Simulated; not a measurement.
# ZnS (F-43m): Zn_S, q = −1, part 2 of 2

One charge state (−1) of a antisite in ZnS (F-43m), run in a cell of 54 host atoms with 1 S taken out and 1 Zn put in.

Plane-wave PAW DFT, r2SCAN; relaxation and single points of a defect supercell at fixed charge in a uniform background.

So far: Set-up; Relaxation, r2SCAN.

## (3) Single point on the relaxed structure

Level of this step: plane-wave PAW DFT, r2SCAN; single point of a charged defect supercell on the structure relaxed with r2SCAN; PAW set soft_1.

Defect states can disperse in a cell of this size, so the energy is taken again at a 2×2×2 shifted mesh, on the relaxed structure. This run also reports how far each state near the gap is spread, and the spin density at the nuclei.

The sampling is now a 2×2×2 shifted mesh.

qm1_M1.point/input.yaml reads:

```yaml
crystal:
  checkpoint: "../qm1_M1.relax.run"
  host: checkpoint
total_charge: -1
basis:
  ecutwfc: 500
  xc_grid: 2
hamiltonian:
  xc: r2scan
  pseudopotentials: { kind: paw, paw: { folder: soft_1 } }
kpoints:
  mp_grid: { grid: [2, 2, 2], shift: [0.5, 0.5, 0.5] }
magnetization:
  spin_polarized: true
  initial_magnetization: 1
  spin_locking: { lock_magnetization: hard }
scf:
  occupations: { method: fermi_dirac, width: 0.01 }
  max_iter: 80
output:
  forces: true
  eigenvalues: true
  charged_corrections:
    epsilon: 6.09
    static_epsilon: 9.21
    defect_position: [0.25, 0.583333, 0.583333]
  eigenstates: { localisation: true }
  populations: true
  efg: {}
  band_densities: [{ bands: [v1, v1] }, { bands: [c1, c1] }]
  write_density: true
  write_potential: true
  volumetric_format: npy
checkpoint:
  read: "../qm1_M1.relax.run"
  write: "../qm1_M1.point.run"
  compress: false
  write_wavefunctions: false
  write_every: 100000
```

Run with:

```
dft run input.yaml --threads 4 --pin off --max-ram 15073MiB --backend cpu --events-out ev --progress --plain --runs-dir out
```

Numbers of over 12 decimals in the logs are rounded to 6 here.

The program printed:

```text
[...]
crystal.checkpoint: the structure is that of <dir>, a `relax` run, at its step 16: its result, under r2scan at a charge of -1 e; 54 atoms read, 0 with a starting moment; crystal.structure_sha256 for this input is
[...]
Crystal: 54 atoms, lattice volume = 1057.178 Å³
Basis set: ecut = 500 eV, 26813 PW (Γ), exchange–correlation on 180×180×180 points (8 copies of the dense FFT grid, shifted against one another)
Bands: 301, of which v1, the nominal top of the filled ones, is band 247 counted from 1 (246 counted from 0)
Symmetry: 1 space group operations
[...]
k-points: 4 of 8 (time reversal used)
[...]
Stability of the state it starts from, as read at its close in the collinear treatment: not read, because the mixer in use, unlike msr1, does not test its closes by its own steps (another_mixer); its run was given moments
Starting moments: Σ|m| = 1 μB on 54 of 54 sites; this step starts from the density that it was given
[...]
SCF iter  12: F=-116710.051076 eV  HF=-116710.051076 eV  |F-HF|=5.94e-9  |Δ(HF+E_count)|=   3.11e-8  Δρ=7.99e-7 (↑7.90e-7 ↓7.99e-7)  dr2=2.00e-8  dr2_τ=1.05e-10  dr2_m=1.44e-10  M=1.000 μB ∫|m|=1.114 μB  ethr=7.75e-12  ⟨swp⟩=8.1  Hψ=14868  notcnv=0
SCF 1 converged in 12 iterations: F = -116710.051076 eV  dr2 = 2.00e-8
[...]
this state was not tested for a lower state beside it, because the mixer in use, unlike msr1, does not test its closes by its own steps (another_mixer; see scf.mixing.algorithm and scf.lower_state_search)
SCF converged after 12 iterations
Magnetization: 1.0000 μB (247.0000 up, 246.0000 down)
Absolute magnetization: 1.1401 μB (∫|ρ↑−ρ↓|, with the PAW one-centre terms)
[...]
Per-site moments (μB) at R_I (Å): [(-1.8991002696559862e-5, 0.959809), (0.000110693, 0.948880), (0.000119536, 0.961246), [... 51 left out ...]
Free energy (F): -116710.051076 eV
[...]
Internal energy: -116710.051076 eV  (E = F + TS)
E sigma→0 (E₀):  -116710.051076 eV
Fermi energy:    7.941744 (↑ 7.995213, ↓ 7.705670) eV
[...]
--- Forces (eV/Å), atoms counted from 1 ---
  atom   1  Zn     0.03471055     0.01542303     0.01649039
  atom   2  S      0.00656007    -0.00663800     0.00061703
  [... 3 atoms left out ...]
  atom   6  S     -0.02807052     0.01484265    -0.01193697
  [... 3 atoms left out ...]
  atom  10  Zn     0.01276010    -0.12732890    -0.12550189
  [... 3 atoms left out ...]
  atom  14  S     -0.02314428    -0.02546176     0.01599398
  [... 2 atoms left out ...]
  atom  17  Zn     0.04441647     0.08084472     0.07783647
  [... 4 atoms left out ...]
  atom  22  S     -0.05710004    -0.04706528    -0.05004253
  [... 5 atoms left out ...]
  atom  28  S     -0.01210691    -0.06217763    -0.06177583
  atom  29  Zn     0.02637525     0.06543774     0.07546647
  [... 3 atoms left out ...]
  atom  33  Zn     0.02001446     0.05037090     0.07056600
  [... 1 atom left out ...]
  atom  35  Zn     0.08869023     0.08660584     0.08517819
  [... 10 atoms left out ...]
  atom  46  S     -0.02801091    -0.04408088    -0.04279136
  [... 8 atoms left out ...]
  max |Σ_I F_I| component: 5.53e-4 eV/Å
--- PAW observables at the nuclei: V_zz in 10²¹ V/m², potentials from the cell's mean, atoms counted from 1 ---
  [... 10 lines on atoms farther from the defect left out ...]
  atom   6  S  V_zz =    -3.851768   η = 0.2929   by run symmetry: allowed
            electrostatic potential = -1633.120358 V   contact ρ = 19867.260370 e/Å³   contact ρ_s (e/Å³): all electrons +0.005660, valence +0.005678
  [... 6 lines on atoms farther from the defect left out ...]
  atom  10  Zn V_zz =   +18.210907   η = 0.3633   by run symmetry: allowed
[...]
atom  14  S  V_zz =    +1.713342   η = 0.7345   by run symmetry: allowed
[...]
atom  17  Zn V_zz =    -1.991272   η = 0.5271   by run symmetry: allowed
[...]
atom  22  S  V_zz =    -2.569990   η = 0.7931   by run symmetry: allowed
[...]
atom  28  S  V_zz =    -1.299242   η = 0.4993   by run symmetry: allowed
[...]
atom  29  Zn V_zz =   +12.916331   η = 0.2615   by run symmetry: allowed
[...]
atom  33  Zn V_zz =    +8.091630   η = 0.1326   by run symmetry: allowed
[...]
atom  35  Zn V_zz =    -2.989343   η = 0.5427   by run symmetry: allowed
[...]
atom  46  S  V_zz =    -1.145538   η = 0.5596   by run symmetry: allowed
[...]
--- Charged-cell corrections in eV (Makov–Payne, q = -1.000 e, ε = 6.090 of the electrons, 9.210 with the ions) ---
[...]
E_corr1          = +0.335193  (monopole, q²α_M/2εL)
  F Makov-Payne    = n/a  (the rows are of the electrons' constant alone; dft place-levels tells what screens the charge)
[...]
--- Band table (eV; the first three rows and the last of 8) ---
[...]
[... further k-points left out ...]
--- Löwdin populations: 54 sites ---
  site symbol       q [e]    m [muB]
     0     Zn     10.6798    -0.0000
     1      S      7.1414     0.0000
  [... 3 atoms left out ...]
     5      S      7.1394    -0.0004
  [... 3 atoms left out ...]
     9     Zn     11.5214    -0.0016
  [... 3 atoms left out ...]
    13      S      7.1361    -0.0001
  [... 2 atoms left out ...]
    16     Zn     10.9620     0.1796
  [... 4 atoms left out ...]
    21      S      7.1514     0.0050
  [... 5 atoms left out ...]
    27      S      7.1427     0.0436
    28     Zn     11.0766     0.0008
  [... 3 atoms left out ...]
    32     Zn     10.9867     0.0015
  [... 1 atom left out ...]
    34     Zn     10.9755     0.1596
  [... 10 atoms left out ...]
    45      S      7.1415     0.0455
  [... 8 atoms left out ...]
  spilling = 0.012285 (of n_electrons = 493.000000)
--- Band densities, each state counted as filled ---
  window                                       electrons  max residual (eV)  cut levels
  bands: [v1, v1]                    1.000000 + 1.000000             4.6e-4           0
  bands: [c1, c1]                    1.000000 + 1.000000             4.4e-4           0
```

Run time: 7.3 min. Hardware: 4 threads of Arm Neoverse V2, shared host; peak memory 8.2 GiB; 28 min of CPU time.

Under r2SCAN at a 2×2×2 shifted mesh the largest force component on this structure is 0.13 eV/Å, so it isn't at rest in these settings.

States next to the filling edge at the first k-point, on the run's own zero (eigenstates.tsv). The participation number counts the atoms that a state is spread over, of 54; bands count from 0.

```tsv
spin	band	energy (eV)	occupation	participation	largest share on	share
down	240	5.030	1.00	39.0	S6	0.06
down	241	5.064	1.00	35.9	S6	0.05
down	242	5.105	1.00	22.2	S6	0.14
down	243	5.406	1.00	38.2	S54	0.04
down	244	5.419	1.00	36.9	S6	0.05
down	245	7.158	1.00	10.1	Zn10	0.21
down	246	8.414	0.00	9.0	Zn10	0.23
down	247	8.832	0.00	50.0	Zn10	0.04
down	248	8.989	0.00	8.3	Zn10	0.25
down	249	9.351	0.00	26.9	Zn29	0.12
down	250	9.481	0.00	47.2	Zn1	0.03
up	241	5.050	1.00	34.9	S36	0.05
up	242	5.094	1.00	21.0	S6	0.15
up	243	5.395	1.00	37.8	S24	0.04
up	244	5.407	1.00	36.9	S6	0.05
up	245	6.982	1.00	10.0	Zn10	0.20
up	246	7.630	1.00	7.3	Zn10	0.26
up	247	8.793	0.00	50.4	Zn39	0.03
up	248	8.886	0.00	9.0	Zn10	0.25
up	249	9.336	0.00	25.4	Zn29	0.13
up	250	9.467	0.00	46.7	Zn1	0.03
up	251	9.687	0.00	35.9	Zn3	0.06
```

Under r2SCAN at the first k-point of a 2×2×2 shifted mesh, the highest filled state is spin up, spread over 7 of 54 atoms, and the lowest empty one, 0.78 eV above it, is spin down, spread over 9 of 54 atoms.

Valence electrons by atom (Löwdin), nearest atoms first, with the excess over far atoms of the same element, which can also hold differences between inequivalent host sites (the log counts sites from 0):

```tsv
atom	distance from the centre (Å)	electrons	excess
Zn10	0.27	11.521	0.842
Zn29	2.14	11.077	0.397
Zn33	2.24	10.987	0.307
Zn35	2.47	10.976	0.296
Zn17	2.47	10.962	0.282
S14	3.55	7.136	-0.008
S6	3.69	7.139	-0.005
S46	3.81	7.142	-0.003
```

The largest moments in the atoms' spheres: Zn17 0.07, Zn10 0.07, Zn35 0.06, S46 0.04, S28 0.04, S52 0.02 μB.

Contact couplings A = (2/3) μ0 ge μB gN μN ρs / (2S h), for each element's most abundant magnetic isotope:

```tsv
atom	isotope	distance from the centre (Å)	contact spin density (e/Å³)	A (MHz)
Zn17	67Zn	2.47	6.99	290.4
Zn35	67Zn	2.47	6.48	269.0
S28	33S	3.84	0.907	46.2
S46	33S	3.81	0.905	46.1
Zn53	67Zn	5.87	0.742	30.8
Zn10	67Zn	0.27	-0.620	-25.7
S52	33S	3.93	0.307	15.6
S48	33S	3.91	0.273	13.9
S16	33S	3.93	0.244	12.4
S12	33S	3.91	0.210	10.7
```

Spin density in the ac plane at fractional y = 0.583, through the centre, with atoms of S and Zn within 0.45 Å of it.

Values in e/Å³, 13 rows by 16 columns, each cell a mean:
```
 0.000  0.000  0.000  0.003  0.003  0.000  0.000  0.000  0.000  0.000  0.000  0.000  0.001  0.003  0.003  0.002
 0.001  0.000  0.000  0.004  0.006  0.002  0.000  0.000  0.000  0.000  0.000  0.000  0.000  0.001  0.006  0.008
 0.003  0.003 -0.001  0.001  0.003  0.001  0.000  0.000  0.000  0.000  0.000  0.000  0.000  0.000  0.000  0.000
 0.026  0.036  0.009  0.002  0.029  0.027  0.007  0.000  0.002  0.000  0.002  0.002  0.001  0.001  0.001  0.004
 0.019  0.063  0.052  0.003  0.027  0.068  0.031  0.002  0.018  0.004  0.008  0.006  0.007  0.006  0.013  0.008
 0.003  0.021  0.049  0.027  0.010  0.049  0.038  0.006  0.011  0.009  0.016  0.009  0.006  0.015  0.010  0.017
 0.002  0.001  0.010  0.016  0.004  0.012  0.018  0.007  0.001  0.003  0.001  0.003  0.002  0.003  0.003  0.002
 0.000  0.000  0.001  0.002  0.001  0.002  0.003  0.002  0.000  0.000  0.000  0.000  0.000  0.000  0.000  0.000
 0.000  0.000  0.000  0.001  0.000  0.004  0.003  0.000  0.002  0.001  0.000  0.000  0.000  0.000  0.000  0.000
 0.000  0.000  0.000  0.001  0.002  0.000  0.000  0.000  0.003  0.002  0.000  0.000  0.000  0.000  0.000  0.000
 0.000  0.000  0.000  0.001  0.002  0.001  0.000  0.000  0.000  0.001  0.003  0.001  0.000  0.000  0.000  0.000
 0.000  0.000  0.001  0.001  0.001  0.000  0.000  0.000  0.000  0.000  0.001  0.001  0.001  0.001  0.000  0.000
 0.000  0.000  0.001  0.006  0.004  0.001  0.000  0.000  0.000  0.000  0.000  0.001  0.003  0.007  0.003  0.000
```
Columns run along a (11.4 Å), rows up along c (11.4 Å). Atoms in or near the plane, at fractional coordinates: S at (0.25, 0.25), Zn at (0.24, 0.60), S at (0.25, 0.93), S at (0.60, 0.25), S at (0.58, 0.59), S at (0.58, 0.92), Zn at (0.35, 0.35), S at (0.92, 0.25), S at (0.91, 0.59), S at (0.91, 0.93).

Valence density in the ac plane at fractional y = 0.583, through the centre, with atoms of S and Zn within 0.45 Å of it. It is the smooth field of the valence electrons, not physical close to the nuclei.

Values in units of 1e0 e/Å³, 13 rows by 16 columns, each cell a mean:
```
0.3 0.2 0.6 0.9 0.9 0.5 0.2 0.4 1.0 0.8 0.7 0.3 0.3 0.9 0.8 0.8
0.4 0.1 0.2 0.6 0.9 0.7 0.1 0.1 0.5 0.8 0.9 0.2 0.1 0.3 0.8 1.0
0.2 0.1 0.0 0.1 0.3 0.3 0.1 0.0 0.1 0.3 0.4 0.2 0.1 0.0 0.2 0.4
0.4 0.2 0.2 0.2 0.2 0.4 0.3 0.2 0.2 0.2 0.4 0.4 0.2 0.2 0.2 0.3
0.3 0.2 0.5 5.2 2.9 0.3 0.3 0.4 0.9 0.8 0.5 0.4 0.3 0.8 0.9 0.6
0.4 0.1 0.2 4.2 7.0 0.5 0.1 0.1 0.7 0.7 0.9 0.2 0.1 0.5 0.7 0.9
0.3 0.1 0.0 0.2 0.4 0.3 0.1 0.0 0.1 0.5 0.6 0.2 0.0 0.1 0.4 0.7
0.4 0.1 0.1 0.1 0.5 3.4 0.9 0.1 0.1 0.1 0.4 0.3 0.1 0.1 0.1 0.3
0.6 0.4 0.5 0.6 0.6 7.5 5.9 0.5 0.6 0.6 0.4 0.5 0.3 0.6 0.7 0.5
0.3 0.2 0.6 0.9 0.9 0.6 0.4 0.3 0.9 0.7 0.8 0.3 0.2 0.7 0.7 0.9
0.4 0.1 0.1 0.6 1.0 0.6 0.1 0.1 0.3 0.8 0.9 0.3 0.1 0.2 0.6 0.9
0.3 0.1 0.1 0.1 0.3 0.4 0.1 0.1 0.1 0.2 0.4 0.2 0.1 0.1 0.1 0.3
0.6 0.3 0.4 0.5 0.4 0.5 0.4 0.3 0.4 0.3 0.4 0.5 0.3 0.4 0.4 0.4
```
Columns run along a (11.4 Å), rows up along c (11.4 Å). Atoms in or near the plane, at fractional coordinates: S at (0.25, 0.25), Zn at (0.24, 0.60), S at (0.25, 0.93), S at (0.60, 0.25), S at (0.58, 0.59), S at (0.58, 0.92), Zn at (0.35, 0.35), S at (0.92, 0.25), S at (0.91, 0.59), S at (0.91, 0.93).

Electrostatic potential energy in the ac plane at fractional y = 0.583, through the centre, with atoms of S and Zn within 0.45 Å of it. With pseudopotentials it is smooth inside the atoms' cores, unlike the true potential.

Ten even steps from '0' (-37 eV) to '9' (11 eV), each cell a mean:
```
87788510158878884113788788610148
89999711215899985021279999821204
79999962003899998410058999973102
89999998656899999864468999998656
99999999988999999998889999999988
89999999998899999999888999999988
67899999997678999999755789999987
77899645788778987678865588876788
98998500148999984113788788720148
89999710005999995021179999830214
79999972004899998410058999972101
89999998767999999975479999998645
89999999988999999999889999999988
78999999853479999999878999999987
45799999830015899999754689999986
54688888861001688788864578876787
87788622476211586213787788720158
89998501127877886111168999830204
79999831104899998511038999972101
89999985325899999964258999998645
89999999888999999998889999999988
78999999988899999999888999999988
45799999986568999999855799999986
54688766887557887778865688866788
```
Columns run along a (11.4 Å; values clipped at the 3rd and 97th percentile), rows up along c (11.4 Å). Atoms in or near the plane, at fractional coordinates: S at (0.25, 0.25), Zn at (0.24, 0.60), S at (0.25, 0.93), S at (0.60, 0.25), S at (0.58, 0.59), S at (0.58, 0.92), Zn at (0.35, 0.35), S at (0.92, 0.25), S at (0.91, 0.59), S at (0.91, 0.93).

From the caveats of place-levels on the r2SCAN run of this state at a 2×2×2 shifted mesh, each cut to its opening words:

- charge −1 (1 μB): it parts from the run at its places by a charge that spreads by about 1.7 Å along one vector (1.6 Å or more is wide), by its potential at epsilon 6.09, taken [...]
- charge −1 (1 μB): its alignment with the host at atomic sites is doubtful: the mean over the far sites moves by +0.0563 eV from their farther parts to their nearer, more than [...]
- charge −1 (1 μB): flagged: stability check not made

## (4) Outcome

| Quantity | Value |
| --- | --- |
| charge | −1 |
| total moment | 1.00 μB, locked in the input |
| energy gained in the first finished relaxation of this state as set up | 1.09 eV, from the randomly displaced start |
| largest displacement from the ideal sites | 0.94 Å |
| neighbours of Zn10 | Zn 2.29, Zn 2.34, Zn 2.39, Zn 2.42, S 3.52, S 3.71, S 3.73, S 3.75, S 3.76, S 3.77 Å |
| correction by place-levels, image charge and alignment (r2SCAN) | 0.21 eV |
| move of Zn10 off its site | 0.27 Å |
| highest filled state at the first k-point | spin up, spread over 7 of 54 atoms |
| lowest empty state at the first k-point | 0.78 eV above it, spin down, spread over 9 of 54 atoms |
| largest contact hyperfine coupling | 290 MHz (67Zn, Zn17) |

In words: At charge −1 the cell relaxes by 1.09 eV from its start (a figure that depends in part on that start) in its first finished relaxation; after the last one (r2SCAN) atoms stand up to 0.94 Å from the ideal sites; at the first k-point the highest filled state is spread over 7 of 54 atoms and the lowest empty one lies 0.78 eV above it. place-levels (r2SCAN) holds charge −1 at 1 μB, and puts (0/−1) at 2.32 eV and (−1/−2) at 2.93 eV (with band filling) above the valence top, with a gap of 2.70 eV. The energy fell by 1.090 eV from the randomly displaced start; against the sites as typed, Zn29 ends farthest off, by 0.94 Å, once the mean shift is taken out. Against a neutral run at the same places, place-levels reads the difference in charge as wide (1.67 Å where it is widest against the cell, wide from 1.62 Å); the carrier so read can be that of either run. What this leaves open: r2SCAN makes the gap too small and tends to spread out bound carriers; force components of up to 0.13 eV/Å remain in a run at the final settings.

[Logs are printed without paths, hosts, clocks, repeated set-up lines and the standing remarks that a program may print on its own settings, such as how far it seeks lower states.]

[Hosts, paths, dates, database ids (printed as entryN), source tags and the programs' standing remarks are cut or masked in the printed files.]

[A defect's name tells the site on which it was built; relaxed atoms can leave that site.]

[For some hosts the program warned that the k-mesh of the response run may be too coarse for force constants and the static dielectric constant; such warnings are not shown here.]
